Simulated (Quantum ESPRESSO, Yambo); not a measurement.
Planning a run of Yambo 5.3.0 on CaF2 (Fluorite). The input:

```
optics
bss
bse
em1s
dipoles
rim_cut
RandQpts= 1000000
RandGvec= 1 RL
Chimod= "HARTREE"
BSKmod= "SEX"
BSEmod= "resonant"
BSSmod= "d"
BSENGexx= 1 RL
BSENGBlk= 4 Ry
% BSEQptR
 1 | 1 |
%
% BSEBands
 10 | 13 |
%
% BEnRange
 0 | 13 | eV
%
% BDmRange
 0.1 | 0.1 | eV
%
BEnSteps= 131
% BLongDir
 1 | 0 | 0 |
%
% BndsRnXs
 2 | 21 |
%
NGsBlkXs= 4 Ry
% LongDrXs
 1 | 1 | 1 |
%
% KfnQP_E
 2.987 | 1.0 | 1.0 |
%
WRbsWF
FFTGvecs= 32 Ry
```

```sh
OMP_NUM_THREADS=1 mpirun -n 4 yambo -F bse16.in -J bse16,bse15_W -C bse16 > bse16.log
```

The stored states that it reads are on a 12×12×12 mesh. The structure is cubic, space group Fm-3m (No. 225). Conventional cell: a = 5.462 Å, b = 5.462 Å, c = 5.462 Å, α = 90.00°, β = 90.00°, γ = 90.00°. Nearest to Ca lie 8 F at 2.37 Å. Nearest to F lie 4 Ca at 2.37 Å. Farther neighbours and most contacts between anions are not listed.

How long will it take on 4 MPI ranks of Arm Neoverse V1, shared host, and how much memory?

It took 8.8 min; on shared hardware allow 4.4 min to 18 min. Peak host memory was 3.0 GiB.

The kernel grows as the square of the matrix size, and full diagonalisation as its cube.

[Paths, hosts, dates, memory and timing lines, banners, echoed tables and standing remarks are left out of the program output.]

[Logs are printed without paths, hosts, clocks, repeated set-up lines and the standing remarks that a program may print on its own settings, such as how far it seeks lower states.]

[Runs of the session that timed out or met a known fault of the program may be left out.]

[Hosts, paths, dates, database ids (printed as entryN), source tags and the programs' standing remarks are cut or masked in the printed files.]

[This study's Quantum ESPRESSO runs used version 7.5.]
